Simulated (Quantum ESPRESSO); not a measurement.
# Magnetic state of LiAg3Ir2O6 from several starts, part 2 of 2

Aim: find out which collinear order of LiAg3Ir2O6 costs least.

Quantum ESPRESSO 7.5; LDA with U = 2 eV on Ir d (ortho-atomic projectors); plane waves with GBRV 1.5 LDA potentials, no spin-orbit coupling.

So far, absolute magnetization (μB): step 2 (run 1, typed as ferro ++) 1.75.

### Step 3. Start 2: antiferro +−

File pw.in:

```
&CONTROL
  calculation = 'scf'
  prefix = 'pwscf'
  outdir = './tmp'
  pseudo_dir = './pseudo'
  disk_io = 'nowf'
/
&SYSTEM
  ibrav = 0
  celldm(1) = 8
  nat = 12
  ntyp = 5
  ecutwfc = 40
  ecutrho = 280
  nbnd = 80
  occupations = 'smearing'
  smearing = 'fd'
  degauss = 0.00367493
  nspin = 2
  starting_magnetization(1) = 0
  starting_magnetization(2) = 0
  starting_magnetization(3) = 0.0667
  starting_magnetization(4) = -0.0667
  starting_magnetization(5) = 0
/
&ELECTRONS
  conv_thr = 2.4d-08
  electron_maxstep = 150
  mixing_beta = 0.3
/
ATOMIC_SPECIES
Li      6.9400 li_lda_v1.4.uspp.F.UPF
Ag    107.8682 ag_lda_v1.4.uspp.F.UPF
Ir1   192.2170 ir_lda_v1.2.uspp.F.UPF
Ir2   192.2170 ir_lda_v1.2.uspp.F.UPF
O      15.9990 o_lda_v1.2.uspp.F.UPF
CELL_PARAMETERS alat
   0.6244009439412   -1.0806989383086    0.0000000000000
   0.6244009439412    1.0806989383086    0.0000000000000
  -0.4250844905124    0.0000000000000    1.4761234907103
ATOMIC_POSITIONS crystal
Li      0.0000000000    0.0000000000    0.0000000000
Ag      0.1680000000    0.8320000000    0.5000000000
Ag      0.8320000000    0.1680000000    0.5000000000
Ag      0.5000000000    0.5000000000    0.5000000000
Ir1     0.6661000000    0.3339000000    0.0000000000
Ir2     0.3339000000    0.6661000000    0.0000000000
O       0.4050000000    0.4050000000    0.1900000000
O       0.5950000000    0.5950000000    0.8100000000
O       0.0630000000    0.7270000000    0.1660000000
O       0.2730000000    0.9370000000    0.8340000000
O       0.9370000000    0.2730000000    0.8340000000
O       0.7270000000    0.0630000000    0.1660000000
K_POINTS automatic
4 4 4 0 0 0
HUBBARD {ortho-atomic}
U Ir1-5d 2.0000
U Ir2-5d 2.0000
```

Started as:

```sh
> OMP_NUM_THREADS=1 mpirun -n 4 pw.x -nk 4 -in pw.in > pw.out
```

The log of the run:

```text
[banner, memory and clock lines left out]
Program PWSCF v.7.5 starts

     Message from routine setup:
     using ibrav=0 with symmetry is DISCOURAGED, use correct ibrav instead

     bravais-lattice index     =            0
     lattice parameter (alat)  =       8.0000  a.u.
     unit-cell volume          =    1019.9783 (a.u.)^3
     number of atoms/cell      =           12
     number of atomic types    =            5
     number of electrons       =       126.00
     number of Kohn-Sham states=           80
     kinetic-energy cutoff     =      40.0000  Ry
     charge density cutoff     =     280.0000  Ry
     scf convergence threshold =      2.4E-08
     mixing beta               =       0.3000
     number of iterations used =            8  plain     mixing
     Exchange-correlation= SLA  PZ   NOGX NOGC
                           (   1   1   0   0   0   0   0)
     Hubbard projectors: ortho-atomic
     Hubbard parameters of DFT+U (Dudarev formulation) in eV:
     U(Ir1-5d) =  2.0000
     U(Ir2-5d) =  2.0000

     Internal variables: lda_plus_u =T, lda_plus_u_kind = 0

     Internal variables: orbital_resolved =F, hub_pot_fix =F, apply_U = F

     celldm(1)=   8.000000  celldm(2)=   0.000000  celldm(3)=   0.000000
     celldm(4)=   0.000000  celldm(5)=   0.000000  celldm(6)=   0.000000

     crystal axes: (cart. coord. in units of alat)
               a(1) = (   0.624401  -1.080699   0.000000 )
               a(2) = (   0.624401   1.080699   0.000000 )
               a(3) = (  -0.425084   0.000000   1.476123 )

     reciprocal axes: (cart. coord. in units 2 pi/alat)
               b(1) = (  0.800768 -0.462664  0.230600 )
               b(2) = (  0.800768  0.462664  0.230600 )
               b(3) = ( -0.000000  0.000000  0.677450 )

     PseudoPot. # 1 for Li read from file:
     li_lda_v1.4.uspp.F.UPF
     Pseudo is Ultrasoft, Zval =  3.0

     PseudoPot. # 2 for Ag read from file:
     ag_lda_v1.4.uspp.F.UPF
     Pseudo is Ultrasoft + core correction, Zval = 19.0

     PseudoPot. # 3 for Ir read from file:
     ir_lda_v1.2.uspp.F.UPF
     Pseudo is Ultrasoft + core correction, Zval = 15.0

     PseudoPot. # 4 for Ir read from file:
     ir_lda_v1.2.uspp.F.UPF
     Pseudo is Ultrasoft + core correction, Zval = 15.0

     PseudoPot. # 5 for O  read from file:
     o_lda_v1.2.uspp.F.UPF
     Pseudo is Ultrasoft + core correction, Zval =  6.0

     atomic species   valence    mass     pseudopotential
     Li                3.00     6.94000     Li( 1.00)
     Ag               19.00   107.86820     Ag( 1.00)
     Ir1              15.00   192.21700     Ir( 1.00)
     Ir2              15.00   192.21700     Ir( 1.00)
     O                 6.00    15.99900     O ( 1.00)

     Starting magnetic structure
     atomic species   magnetization
     Li              0.000
     Ag              0.000
     Ir1             0.067
     Ir2            -0.067
     O               0.000

      2 Sym. Ops. (no inversion) found

   Cartesian axes

     site n.     atom                  positions (alat units)
         1        Li     tau(   1) = (   0.0000000   0.0000000   0.0000000  )
         2        Ag     tau(   2) = (   0.4118587   0.7175841   0.7380617  )
         3        Ag     tau(   3) = (   0.4118587  -0.7175841   0.7380617  )
         4        Ag     tau(   4) = (   0.4118587   0.0000000   0.7380617  )
         5        Ir1    tau(   5) = (   0.6244009  -0.3590082   0.0000000  )
         6        Ir2    tau(   6) = (   0.6244009   0.3590082   0.0000000  )
         7        O      tau(   7) = (   0.4249987   0.0000000   0.2804635  )
         8        O      tau(   8) = (   0.3987187  -0.0000000   1.1956600  )
         9        O      tau(   9) = (   0.4227127   0.7175841   0.2450365  )
        10        O      tau(  10) = (   0.4010047   0.7175841   1.2310870  )
        11        O      tau(  11) = (   0.4010047  -0.7175841   1.2310870  )
        12        O      tau(  12) = (   0.4227127  -0.7175841   0.2450365  )

     number of k points=    24  Fermi-Dirac smearing, width (Ry)=  0.0037
                       cart. coord. in units 2pi/alat
        k(    1) = (   0.0000000   0.0000000   0.0000000), wk =   0.0156250
        k(    2) = (   0.0000000   0.0000000   0.1693625), wk =   0.0312500
        k(    3) = (   0.0000000   0.0000000  -0.3387250), wk =   0.0156250
        k(    4) = (   0.2001919   0.1156659   0.0576500), wk =   0.0625000
        k(    5) = (   0.2001919   0.1156659   0.2270125), wk =   0.0625000
        [... 19 further k-points ...]

     Dense  grid:    80675 G-vectors     FFT dimensions: (  54,  54,  72)

     Smooth grid:    34805 G-vectors     FFT dimensions: (  45,  45,  50)

     Check: negative core charge=   -0.000002
     Generating pointlists ...
     new r_m :   0.1989 (alat units)  1.5915 (a.u.) for type    1
     new r_m :   0.1888 (alat units)  1.5107 (a.u.) for type    2
     new r_m :   0.1975 (alat units)  1.5802 (a.u.) for type    3
     new r_m :   0.1975 (alat units)  1.5802 (a.u.) for type    4
     new r_m :   0.1888 (alat units)  1.5107 (a.u.) for type    5

     Initial potential from superposition of free atoms

     starting charge     123.0491, renormalised to     126.0000

     negative rho (up, down):  3.625E-01 3.625E-01

     STARTING HUBBARD OCCUPATIONS:

     =================== HUBBARD OCCUPATIONS ===================
     ------------------------ ATOM    5 ------------------------
     Tr[ns(  5)] (up, down, total) =   5.00000  3.50000  8.50000
     Atomic magnetic moment for atom   5 =   1.50000
     [... lines left out ...]
     ------------------------ ATOM    6 ------------------------
     Tr[ns(  6)] (up, down, total) =   3.50000  5.00000  8.50000
     Atomic magnetic moment for atom   6 =  -1.50000
     [... lines left out ...]
     Number of occupied Hubbard levels =   17.0000

     Atomic wfc used for Hubbard projectors are orthogonalized

     Starting wfcs are   92 randomized atomic wfcs

     Self-consistent Calculation

     iteration #  1     ecut=    40.00 Ry     beta= 0.30
     Davidson diagonalization with overlap
     ethr =  1.00E-02,  avg # of iterations =  2.3

     =================== HUBBARD OCCUPATIONS ===================
     ------------------------ ATOM    5 ------------------------
     Tr[ns(  5)] (up, down, total) =   3.46659  3.26252  6.72910
     Atomic magnetic moment for atom   5 =   0.20407
     [... lines left out ...]
     ------------------------ ATOM    6 ------------------------
     Tr[ns(  6)] (up, down, total) =   3.26245  3.46654  6.72900
     Atomic magnetic moment for atom   6 =  -0.20409
     [... lines left out ...]
     Number of occupied Hubbard levels =   13.4581

     negative rho (up, down):  3.384E-01 3.384E-01

     total energy              =   -1455.58634333 Ry
     estimated scf accuracy    <      12.09011939 Ry

     total magnetization       =    -0.00 Bohr mag/cell
     absolute magnetization    =     0.61 Bohr mag/cell

     iteration #  2     ecut=    40.00 Ry     beta= 0.30
     Davidson diagonalization with overlap
     ethr =  9.60E-03,  avg # of iterations =  2.2

     negative rho (up, down):  3.255E-01 3.255E-01

     total energy              =   -1457.76326373 Ry
     estimated scf accuracy    <       3.13719290 Ry

     total magnetization       =     0.00 Bohr mag/cell
     absolute magnetization    =     0.97 Bohr mag/cell

     [... further iterations left out ...]

     iteration # 22     ecut=    40.00 Ry     beta= 0.30
     Davidson diagonalization with overlap
     ethr =  8.56E-11,  avg # of iterations =  2.0

     negative rho (up, down):  3.155E-01 3.154E-01

     total energy              =   -1458.35294110 Ry
     estimated scf accuracy    <       0.00000007 Ry

     total magnetization       =     0.00 Bohr mag/cell
     absolute magnetization    =     0.83 Bohr mag/cell

     iteration # 23     ecut=    40.00 Ry     beta= 0.30
     Davidson diagonalization with overlap
     ethr =  5.39E-11,  avg # of iterations =  2.0

     negative rho (up, down):  3.155E-01 3.154E-01

     Magnetic moment per site  (integrated on atomic sphere of radius R)
     atom   1 (R=0.199)  charge=  2.1726  magn=  0.0000
     atom   2 (R=0.189)  charge= 14.7241  magn= -0.0043
     atom   3 (R=0.189)  charge= 14.7241  magn=  0.0043
     atom   4 (R=0.189)  charge= 14.6993  magn=  0.0001
     atom   5 (R=0.198)  charge=  9.9103  magn=  0.1739
     atom   6 (R=0.198)  charge=  9.9104  magn= -0.1718
     atom   7 (R=0.189)  charge=  5.2710  magn=  0.0002
     atom   8 (R=0.189)  charge=  5.2710  magn=  0.0002
     atom   9 (R=0.189)  charge=  5.2664  magn= -0.0326
     atom  10 (R=0.189)  charge=  5.2664  magn= -0.0326
     atom  11 (R=0.189)  charge=  5.2664  magn=  0.0329
     atom  12 (R=0.189)  charge=  5.2664  magn=  0.0329

     End of self-consistent calculation

     =================== HUBBARD OCCUPATIONS ===================
     ------------------------ ATOM    5 ------------------------
     Tr[ns(  5)] (up, down, total) =   3.73475  3.49760  7.23235
     Atomic magnetic moment for atom   5 =   0.23715
     [... lines left out ...]
     ------------------------ ATOM    6 ------------------------
     Tr[ns(  6)] (up, down, total) =   3.49912  3.73354  7.23267
     Atomic magnetic moment for atom   6 =  -0.23442
     [... lines left out ...]
     Number of occupied Hubbard levels =   14.4650

     [... lines left out ...]
     the Fermi energy is    11.2399 ev

!    total energy              =   -1458.35294118 Ry
     estimated scf accuracy    <          9.8E-09 Ry
     smearing contrib. (-TS)   =      -0.00447012 Ry
     internal energy E=F+TS    =   -1458.34847106 Ry

     The total energy is F=E-TS. E is the sum of the following terms:
     one-electron contribution =    -608.42288683 Ry
     hartree contribution      =     366.86342491 Ry
     xc contribution           =    -231.87498585 Ry
     ewald contribution        =    -985.12828800 Ry
     Hubbard energy            =       0.21426470 Ry

     total magnetization       =     0.00 Bohr mag/cell
     absolute magnetization    =     0.83 Bohr mag/cell

     convergence has been achieved in  23 iterations
```

Elapsed: 3.6 min, on 4 MPI ranks of Arm Neoverse V2, shared host; peak memory 1.2 GiB.

Spin moment in the atom's sphere by atom:

| atom | spin moment in the atom's sphere (μB) |
| --- | --- |
| Li1 | 0.000 |
| Ag2 | -0.004 |
| Ag3 | 0.004 |
| Ag4 | 0.000 |
| Ir5 | 0.174 |
| Ir6 | -0.172 |
| O7 | 0.000 |
| O8 | 0.000 |
| O9 | -0.033 |
| O10 | -0.033 |
| O11 | 0.033 |
| O12 | 0.033 |

This step gave:

- smearing term TS: 0.06082 eV
- magnetization: 0 μB
- absolute magnetization: 0.827 μB
- final state: antiferromagnetic

Spin density in the bc plane of the conventional cell at fractional x = 0.000, with atoms of Li and Ag and Ir within 0.2 Å of it.

Ten even steps from '_' (-0.13 e/Å³) to '@' (0.16 e/Å³), each cell a mean:
```
============**##--==##**====--..::**::..--==========
================++++==============--================
======++++==================================--======
======++================--==++==============--======
====================================================
====================================================
====================================================
====================================================
====================================================
====================================================
====================================================
====================================================
====================================================
========================--==========================
======++++==============--==++==============--======
====================================================
============++++++++++++======----------============
============##@@..::@@**====--__..@@::__--==========
```
Columns run along b (9.2 Å), rows up along c (6.5 Å), edges of the conventional cell, whose origin can differ from the input's. Atoms in or near the plane, at fractional coordinates: Li at (0.00, 0.00), Ag at (0.83, 0.50), Ag at (0.17, 0.50), Ag at (0.50, 0.50), Ir at (0.33, 0.00), Ir at (0.67, 0.00).

Valence density in the bc plane of the conventional cell at fractional x = 0.000, with atoms of Li and Ag and Ir within 0.2 Å of it. It is the smooth field of the valence electrons, not physical close to the nuclei.

Values in e/Å³, 10 rows by 16 columns, each cell a mean:
```
 2  0  0  1  3  4  3  1  0  2  4  4  1  0  0  1
 0  0  2  1  1  1  1  1  2  1  1  1  1  2  1  0
 0  0  1  1  0  0  0  1  2  0  0  0  1  1  0  0
 0  0  1  1  0  0  0  1  2  0  0  0  1  2  1  0
 0  3 11  9  1  0  1  9 11  3  0  0  6 11  5  0
 0  2  9  7  1  0  1  7  9  2  0  0  5 10  4  0
 0  0  1  1  0  0  0  1  1  0  0  0  0  1  0  0
 0  0  1  1  0  0  0  1  2  0  0  0  1  1  1  0
 0  0  1  1  1  2  1  1  1  1  2  1  1  1  1  0
 5  0  0  1  4  1  4  1  0  2  2  4  1  0  0  2
```
Columns run along b (9.2 Å), rows up along c (6.5 Å), edges of the conventional cell, whose origin can differ from the input's. Atoms in or near the plane, at fractional coordinates: Li at (0.00, 0.00), Ag at (0.83, 0.50), Ag at (0.17, 0.50), Ag at (0.50, 0.50), Ir at (0.33, 0.00), Ir at (0.67, 0.00).

### Step 4. Energies of the orders

An order is kept where moments of 0.15 μB or more survive with the typed signs; meshes match where a doubled cell samples the same k points as the first cell.

Orders:

```
       start        final state  typed order kept  energy over the lowest (meV a seeded atom)  largest site moment (μB)  net moment (μB a cell of the first run)  mesh matched  CPU time (s)
    ferro ++      ferromagnetic               yes                                           0                    0.3668                                    1.652           yes         701.4
antiferro +-  antiferromagnetic               yes                                       22.37                    0.1739                                 0.004151           yes         871.1
```

### Step 5. Occupations of the corrected shells in the lowest state

Occupations of the Hubbard shells:

```
block  type  shell  spin  electrons             occupation numbers
    5    Ir     5d    up      3.854  0.455 0.465 0.973 0.979 0.983
    5    Ir     5d  down       3.37  0.441 0.454 0.671 0.900 0.904
    6    Ir     5d    up      3.854  0.455 0.465 0.973 0.979 0.983
    6    Ir     5d  down       3.37  0.441 0.454 0.671 0.900 0.904
```

### Step 6. Results

```
lowest state found      : ferromagnetic (from ferro ++)
largest site moment     : 0.367 μB
next state with moments : antiferromagnetic, 22.4 meV a seeded atom higher
```

In words: The smearing terms TS of the orders run from 24 to 30 meV a seeded atom, so the differences would change at a smaller width: an order with a larger TS is lowered more by the smearing. This is the lowest of 2 collinear or spinless starts, no proof of the ground state.

[Logs and program files are shortened in this print: banners, set-up blocks, solver, clock and traceback lines can be left out without a mark of their own.]

[Logs are printed without paths, hosts, clocks, repeated set-up lines and the standing remarks that a program may print on its own settings, such as how far it seeks lower states.]

[Hosts, paths, dates, database ids (printed as entryN), source tags and the programs' standing remarks are cut or masked in the printed files.]

[Where a cell is said to come from a database of computed structures, the database is the Materials Project.]
